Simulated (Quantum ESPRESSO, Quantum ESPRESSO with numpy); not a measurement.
# Strain and the band edges of AgCl (Chlorargyrite), part 2 of 2

What does a small strain do to the gap and valleys of AgCl (Chlorargyrite)?

Quantum ESPRESSO 7.5; DFT LDA, scalar-relativistic, plane waves, PseudoDojo norm-conserving pseudopotentials.

So far. Step 6 (Ground state of the strained cell: uniform, -1 %): The run ends at a pressure of -2.17 GPa. Step 8 (Ground state of the strained cell: along z, +1 %): The run ends at a pressure of -4.25 GPa.

The database entry behind the starting cell differs from later determinations by our own check (an axis about 1.4 % short against later determinations), so it need not match the best structure at ambient conditions.

## (10) Ground state of the strained cell: along z, -1 %

The opposite sign, so that central differences cancel the even orders.

The cell differs from the one that the last finished run ended in (a 3.887 → 3.849 Å, b 3.887 → 3.849 Å, α 60.2 → 59.8°, β 60.2 → 59.8°, γ 59.7 → 60.3°).

File scf.in:

```
&CONTROL
  calculation = 'scf'
  prefix      = 'x'
  outdir      = './tmp'
  pseudo_dir  = './pseudo'
  tprnfor     = .true.
  tstress     = .true.
/
&SYSTEM
  ibrav       = 0
  nat         = 2
  ntyp        = 2
  ecutwfc     = 86.0
  occupations = 'fixed'
  nbnd        = 15
/
&ELECTRONS
  conv_thr         = 1.0d-10
  mixing_beta      = 0.7
  electron_maxstep = 100
/
ATOMIC_SPECIES
 Ag    107.8682  Ag.upf
 Cl     35.4500  Cl.upf
CELL_PARAMETERS angstrom
     0.000000000    2.735000000    2.707650000
     2.735000000    0.000000000    2.707650000
     2.735000000    2.735000000    0.000000000
ATOMIC_POSITIONS crystal
 Ag     0.000000000   0.000000000   0.000000000
 Cl     0.500000000   0.500000000   0.500000000
K_POINTS automatic
 8 8 8 0 0 0
```

Launch:

```bash
> OMP_NUM_THREADS=1 mpirun -n 8 pw.x -nk 8 -in scf.in > scf.out
```

What it wrote:

```text
[banner, memory and clock lines left out]
Program PWSCF v.7.5

     Message from routine setup:
     using ibrav=0 with symmetry is DISCOURAGED, use correct ibrav instead

     G-vector sticks info

     bravais-lattice index     =            0
     lattice parameter (alat)  =       7.2728  a.u.
     unit-cell volume          =     273.3593 (a.u.)^3
     number of atoms/cell      =            2
     number of atomic types    =            2
     number of electrons       =        26.00
[...]
atom    2 type  2   force =     0.00000000    0.00000000   -0.00000000

     Total force =     0.000000     Total SCF correction =     0.000000

     Computing stress (Cartesian axis) and pressure

          total   stress  (Ry/bohr**3)                   (kbar)     P=      -32.67
  -0.00022704   0.00000000  -0.00000000          -33.40        0.00       -0.00
   0.00000000  -0.00022704  -0.00000000            0.00      -33.40       -0.00
  -0.00000000  -0.00000000  -0.00021217           -0.00       -0.00      -31.21

     XML data file, charge density, pseudopotentials, collected wavefunctions
[key lines of the parts left out:]
!    total energy              =    -342.82425582 Ry
convergence has been achieved in   9 iterations
```

Elapsed: 9.2 s, on 8 MPI ranks of Arm Neoverse V2, shared host; peak memory 0.33 GiB.

The run ends at a pressure of -3.27 GPa.

## (11) Strained cell: along z, -1 %

File bands.in:

```
&CONTROL
  verbosity = 'high'
  calculation = 'bands'
  prefix      = 'x'
  outdir      = './tmp'
  pseudo_dir  = './pseudo'
/
&SYSTEM
  nbnd = 20
  ibrav       = 0
  nat         = 2
  ntyp        = 2
  ecutwfc     = 86.0
  occupations = 'fixed'
/
&ELECTRONS
  diago_full_acc = .true.
  diago_thr_init = 1.0d-9
  conv_thr         = 1.0d-10
  mixing_beta      = 0.7
  electron_maxstep = 100
/
ATOMIC_SPECIES
 Ag    107.8682  Ag.upf
 Cl     35.4500  Cl.upf
CELL_PARAMETERS angstrom
     0.000000000    2.735000000    2.707650000
     2.735000000    0.000000000    2.707650000
     2.735000000    2.735000000    0.000000000
ATOMIC_POSITIONS crystal
 Ag     0.000000000   0.000000000   0.000000000
 Cl     0.500000000   0.500000000   0.500000000
K_POINTS crystal
 5
   0.000000000  0.000000000  0.000000000 1
   0.000000000  0.500000000  0.000000000 1
   0.500000000  0.000000000  0.000000000 1
   0.000000000  0.000000000  0.500000000 1
   0.500000000  0.500000000  0.500000000 1
```

Launch:

```bash
> OMP_NUM_THREADS=1 mpirun -n 8 pw.x -nk 8 -in bands.in > bands.out
```

What it wrote:

```text
[banner, memory and clock lines left out]
Program PWSCF v.7.5

     Atomic positions and unit cell read from directory:
     ./tmp/x.save/

     Message from routine setup:
     using ibrav=0 with symmetry is DISCOURAGED, use correct ibrav instead

     Message from routine divide_et_impera:
     suboptimal parallelization: some nodes have no k-points

     G-vector sticks info

     bravais-lattice index     =            0
     lattice parameter (alat)  =       7.2728  a.u.
     unit-cell volume          =     273.3593 (a.u.)^3
     number of atoms/cell      =            2
[...]
16.0635  21.9585  22.0254  22.2177

          k =-0.3518 0.3518 0.3553 (  3684 PWs)   bands (ev):

[...]
16.0635  21.9585  22.0254  22.2177

          k = 0.3518 0.3518-0.3553 (  3684 PWs)   bands (ev):

[...]
16.0635  21.9585  22.0254  22.2177

     [... levels at further points cut ...]
          k = 0.3518 0.3518 0.3553 (  3684 PWs)   bands (ev):

   -81.0638 -44.6639 -44.6607 -44.6602  -6.1550   2.9548   4.1646   4.1986
     6.4233   6.4287   6.7732   8.7029   8.7688  12.5490  15.3358  15.9593
    16.0635  21.9585  22.0254  22.2177

     XML data file, pseudopotentials, collected wavefunctions
```

The job ended after 1.6 s (8 MPI ranks; peak memory 0.33 GiB; 11 s of CPU time).

From the highest filled level of the list; bands 1 to 13 are filled. Levels at the listed points:

```csv
k1,k2,k3,band 11 (eV),band 12 (eV),band 13 (eV),band 14 (eV),band 15 (eV),band 16 (eV)
0,0,0,-2.576,-2.538,-2.538,0.5813,10.5,10.5
0,0.5,0,-1.996,-0.0659,0,3.78,6.567,7.191
0.5,0,0,-1.996,-0.0659,0,3.78,6.567,7.191
0,0,0.5,-1.996,-0.0659,0,3.78,6.567,7.191
0.5,0.5,0.5,-1.996,-0.0659,0,3.78,6.567,7.191
```

## (12) Ground state of the strained cell: shear along [111], +1 %

A shear along [111] gives the trigonal potential and C44.

The cell differs from the one that the last finished run ended in (a 3.849 → 3.907 Å, b 3.849 → 3.907 Å, c 3.868 → 3.907 Å, α 59.8 → 58.7°, β 59.8 → 58.7°, γ 60.3 → 58.7°).

scf.in: that of step 10 with these lines changed.

```diff
@@ -25,5 +25,5 @@
 CELL_PARAMETERS angstrom
-     0.000000000    2.735000000    2.707650000
-     2.735000000    0.000000000    2.707650000
-     2.735000000    2.735000000    0.000000000
+     0.054700000    2.762350000    2.762350000
+     2.762350000    0.054700000    2.762350000
+     2.762350000    2.762350000    0.054700000
 ATOMIC_POSITIONS crystal
```

Launch:

```bash
> OMP_NUM_THREADS=1 mpirun -n 8 pw.x -nk 8 -in scf.in > scf.out
```

What it wrote:

```text
[banner, memory and clock lines left out]
Program PWSCF v.7.5

     Message from routine setup:
     using ibrav=0 with symmetry is DISCOURAGED, use correct ibrav instead

     G-vector sticks info

     bravais-lattice index     =            0
     lattice parameter (alat)  =       7.3830  a.u.
     unit-cell volume          =     276.0382 (a.u.)^3
     number of atoms/cell      =            2
     number of atomic types    =            2
     number of electrons       =        26.00
[...]
atom    2 type  2   force =    -0.00000000    0.00000000   -0.00000000

     Total force =     0.000000     Total SCF correction =     0.000000

     Computing stress (Cartesian axis) and pressure

          total   stress  (Ry/bohr**3)                   (kbar)     P=      -37.95
  -0.00025801  -0.00000981  -0.00000981          -37.95       -1.44       -1.44
  -0.00000981  -0.00025801  -0.00000981           -1.44      -37.95       -1.44
  -0.00000981  -0.00000981  -0.00025801           -1.44       -1.44      -37.95

     XML data file, charge density, pseudopotentials, collected wavefunctions
[key lines of the parts left out:]
!    total energy              =    -342.82354941 Ry
convergence has been achieved in   9 iterations
```

Elapsed: 9.7 s, on 8 MPI ranks; peak memory 0.33 GiB; 76 s of CPU time.

The run ends at a pressure of -3.80 GPa.

## (13) Strained cell: shear along [111], +1 %

bands.in: that of step 11 with these lines changed.

```diff
@@ -26,5 +26,5 @@
 CELL_PARAMETERS angstrom
-     0.000000000    2.735000000    2.707650000
-     2.735000000    0.000000000    2.707650000
-     2.735000000    2.735000000    0.000000000
+     0.054700000    2.762350000    2.762350000
+     2.762350000    0.054700000    2.762350000
+     2.762350000    2.762350000    0.054700000
 ATOMIC_POSITIONS crystal
```

Launch:

```bash
> OMP_NUM_THREADS=1 mpirun -n 8 pw.x -nk 8 -in bands.in > bands.out
```

What it wrote:

```text
[banner, memory and clock lines left out]
Program PWSCF v.7.5

     Atomic positions and unit cell read from directory:
     ./tmp/x.save/

     Message from routine setup:
     using ibrav=0 with symmetry is DISCOURAGED, use correct ibrav instead

     Message from routine divide_et_impera:
     suboptimal parallelization: some nodes have no k-points

     G-vector sticks info

     bravais-lattice index     =            0
     lattice parameter (alat)  =       7.3830  a.u.
     unit-cell volume          =     276.0382 (a.u.)^3
     number of atoms/cell      =            2
[...]
15.9150  21.5921  21.9586  22.0703

          k =-0.3643 0.3572 0.3572 (  3690 PWs)   bands (ev):

[...]
15.9150  21.5921  21.9586  22.0703

          k = 0.3572 0.3572-0.3643 (  3690 PWs)   bands (ev):

[...]
15.9150  21.5921  21.9586  22.0703

     [... levels at further points cut ...]
          k = 0.3501 0.3501 0.3501 (  3744 PWs)   bands (ev):

   -81.2066 -44.8039 -44.8039 -44.8028  -6.3052   2.8354   4.1511   4.1511
     6.2660   6.2660   6.5741   8.5343   8.5343  12.5119  14.9629  16.0579
    16.0579  21.7292  21.7292  22.1869

     XML data file, pseudopotentials, collected wavefunctions
```

Elapsed: 1.4 s, on 8 MPI ranks; peak memory 0.33 GiB.

From the highest filled level of the list; bands 1 to 13 are filled. Levels at the listed points:

```csv
k1,k2,k3,band 11 (eV),band 12 (eV),band 13 (eV),band 14 (eV),band 15 (eV),band 16 (eV)
0,0,0,-2.6,-2.451,-2.451,0.5816,10.29,10.64
0,0.5,0,-1.94,-0.0438,0,3.774,6.553,7.093
0.5,0,0,-1.94,-0.0438,0,3.774,6.553,7.093
0,0,0.5,-1.94,-0.0438,0,3.774,6.553,7.093
0.5,0.5,0.5,-2.014,-0.0538,-0.0538,3.924,6.375,7.47
```

## (14) Ground state of the strained cell: shear along [111], -1 %

The same strain reversed: the difference of the two runs gives the linear term.

The cell differs from the one that the last finished run ended in (a 3.907 → 3.830 Å, b 3.907 → 3.830 Å, c 3.907 → 3.830 Å, α 58.7 → 61.3°, β 58.7 → 61.3°, γ 58.7 → 61.3°).

scf.in: that of step 12 with these lines changed.

```diff
@@ -25,5 +25,5 @@
 CELL_PARAMETERS angstrom
-     0.054700000    2.762350000    2.762350000
-     2.762350000    0.054700000    2.762350000
-     2.762350000    2.762350000    0.054700000
+    -0.054700000    2.707650000    2.707650000
+     2.707650000   -0.054700000    2.707650000
+     2.707650000    2.707650000   -0.054700000
 ATOMIC_POSITIONS crystal
```

Launch:

```bash
> OMP_NUM_THREADS=1 mpirun -n 8 pw.x -nk 8 -in scf.in > scf.out
```

What it wrote:

```text
[banner, memory and clock lines left out]
Program PWSCF v.7.5

     Message from routine setup:
     using ibrav=0 with symmetry is DISCOURAGED, use correct ibrav instead

     G-vector sticks info

     bravais-lattice index     =            0
     lattice parameter (alat)  =       7.2369  a.u.
     unit-cell volume          =     276.0371 (a.u.)^3
     number of atoms/cell      =            2
     number of atomic types    =            2
     number of electrons       =        26.00
[...]
atom    2 type  2   force =     0.00000000   -0.00000000    0.00000000

     Total force =     0.000000     Total SCF correction =     0.000000

     Computing stress (Cartesian axis) and pressure

          total   stress  (Ry/bohr**3)                   (kbar)     P=      -37.95
  -0.00025800   0.00000948   0.00000948          -37.95        1.40        1.40
   0.00000948  -0.00025800   0.00000948            1.40      -37.95        1.40
   0.00000948   0.00000948  -0.00025800            1.40        1.40      -37.95

     XML data file, charge density, pseudopotentials, collected wavefunctions
[key lines of the parts left out:]
!    total energy              =    -342.82355045 Ry
convergence has been achieved in   9 iterations
```

Wall time 9.6 s (8 MPI ranks); peak memory 0.33 GiB; 75 s of CPU time.

The run ends at a pressure of -3.80 GPa.

## (15) Strained cell: shear along [111], -1 %

bands.in: that of step 13 with these lines changed.

```diff
@@ -26,5 +26,5 @@
 CELL_PARAMETERS angstrom
-     0.054700000    2.762350000    2.762350000
-     2.762350000    0.054700000    2.762350000
-     2.762350000    2.762350000    0.054700000
+    -0.054700000    2.707650000    2.707650000
+     2.707650000   -0.054700000    2.707650000
+     2.707650000    2.707650000   -0.054700000
 ATOMIC_POSITIONS crystal
```

Launch:

```bash
> OMP_NUM_THREADS=1 mpirun -n 8 pw.x -nk 8 -in bands.in > bands.out
```

What it wrote:

```text
[banner, memory and clock lines left out]
Program PWSCF v.7.5

     Atomic positions and unit cell read from directory:
     ./tmp/x.save/

     Message from routine setup:
     using ibrav=0 with symmetry is DISCOURAGED, use correct ibrav instead

     Message from routine divide_et_impera:
     suboptimal parallelization: some nodes have no k-points

     G-vector sticks info

     bravais-lattice index     =            0
     lattice parameter (alat)  =       7.2369  a.u.
     unit-cell volume          =     276.0371 (a.u.)^3
     number of atoms/cell      =            2
[...]
16.0574  21.5849  21.9174  22.0744

          k =-0.3431 0.3501 0.3501 (  3724 PWs)   bands (ev):

[...]
16.0574  21.5849  21.9174  22.0744

          k = 0.3501 0.3501-0.3431 (  3724 PWs)   bands (ev):

[...]
16.0574  21.5849  21.9174  22.0744

     [... levels at further points cut ...]
          k = 0.3572 0.3572 0.3572 (  3702 PWs)   bands (ev):

   -81.2064 -44.8088 -44.8014 -44.8014  -6.2402   2.9016   4.0046   4.0046
     6.3037   6.3037   6.6748   8.5821   8.5821  12.2974  15.2314  15.6572
    15.6572  21.8424  21.9410  21.9410

     XML data file, pseudopotentials, collected wavefunctions
```

Run time: 1.5 s. Hardware: 8 MPI ranks; peak memory 0.33 GiB; 11 s of CPU time.

From the highest filled level of the list; bands 1 to 13 are filled. Levels at the listed points:

```csv
k1,k2,k3,band 11 (eV),band 12 (eV),band 13 (eV),band 14 (eV),band 15 (eV),band 16 (eV)
0,0,0,-2.541,-2.541,-2.401,0.5878,10.41,10.41
0,0.5,0,-1.966,-0.0542,-0.0093,3.852,6.47,7.224
0.5,0,0,-1.966,-0.0542,-0.0093,3.852,6.47,7.224
0,0,0.5,-1.966,-0.0542,-0.0093,3.852,6.47,7.224
0.5,0.5,0.5,-1.907,0,0,3.715,6.649,7.075
```

## (16) Deformation potentials

Levels of different cells share no zero. Differences between bands need none; single edges are taken against the potential at the nuclei and a deep semicore band.

This step: DFT LDA, scalar-relativistic, plane waves, PseudoDojo norm-conserving pseudopotentials (Quantum ESPRESSO with numpy post-processing).

This step gave:

```yaml
bulk_modulus: 49.3 GPa
conduction_volume_potential: -3.5 eV, from the deepest semicore band
valence_volume_potential: -3.446 eV, from the deepest semicore band
c11: 61.4 GPa
c12: 43 GPa
c44: 7.1 GPa
effective_acoustic_potentials: 3.5 eV, electrons, as the scattering model takes them: the volume part, with a shear part where a uniaxial potential or b and d were obtained; below cubic symmetry the r.m.s. over the strain directions that were run, each counted once
volume_deformation_potential_of_the_gap: -0.054 eV, dE_gap/dlnV
pressure_coefficient_of_the_gap: 1.1 meV/GPa
```

Central differences at +-0.01; hydro per unit volume strain; trig: xy = yz = xz; mean over a degenerate set; potential at the nuclei: smooth potential under a Gaussian of 0.2 Å, mean over atoms; neither reference gives absolute potentials. Deformation, by row:

```csv
strain,band,point,kx (Å⁻¹),ky (Å⁻¹),kz (Å⁻¹),"dE/d(strain), from the electrostatic potential at the nuclei (eV)",the same from the deepest semicore band (eV),lowest branch less the mean (eV),highest branch less the mean (eV)
hydro,conduction,Γ,0,0,0,-3.788,-3.5,-,-
hydro,valence,L,-0.574,0.574,-0.574,-3.734,-3.446,0,0
zz,conduction,Γ,0,0,0,-3.789,-3.501,-,-
zz,valence,L,-0.574,0.574,-0.574,-3.733,-3.445,-3.26,3.26
trig,conduction,Γ,0,0,0,0,-0.001,-,-
trig,valence,L,-0.574,0.574,-0.574,0.8,0.799,-2.215,2.215
trig,valence,L,-0.574,-0.574,-0.574,-2.383,-2.384,0,0
```

One per cent more volume, by uniform scaling, moves the gap of 0.61 eV by -1 meV.

## (17) Results

```yaml
bulk_modulus: 49.3 GPa
conduction_volume_potential: -3.5 eV, from the deepest semicore band
valence_volume_potential: -3.446 eV, from the deepest semicore band
c11: 61.4 GPa
c12: 43 GPa
c44: 7.1 GPa
effective_acoustic_potentials: 3.5 eV, electrons, as the scattering model takes them: the volume part, with a shear part where a uniaxial potential or b and d were obtained; below cubic symmetry the r.m.s. over the strain directions that were run, each counted once
volume_deformation_potential_of_the_gap: -0.054 eV, dE_gap/dlnV
pressure_coefficient_of_the_gap: 1.1 meV/GPa
```

What this shows: The gap changes by -0.05 eV per unit of uniform volume strain, and by 1 meV per GPa of hydrostatic pressure. The gap hardly moves with uniform scaling of the cell. Differences between bands need no reference. Shifts of a single edge depend on the reference, and neither one used here is absolute. Spin–orbit coupling is left out, which can shift and split bands of the heavier elements.

[Launcher and loader lines and one remark on files are left out of these logs.]

[Logs are printed without paths, hosts, clocks, repeated set-up lines and the standing remarks that a program may print on its own settings, such as how far it seeks lower states.]

[Hosts, paths, dates, database ids (printed as entryN), source tags and the programs' standing remarks are cut or masked in the printed files.]
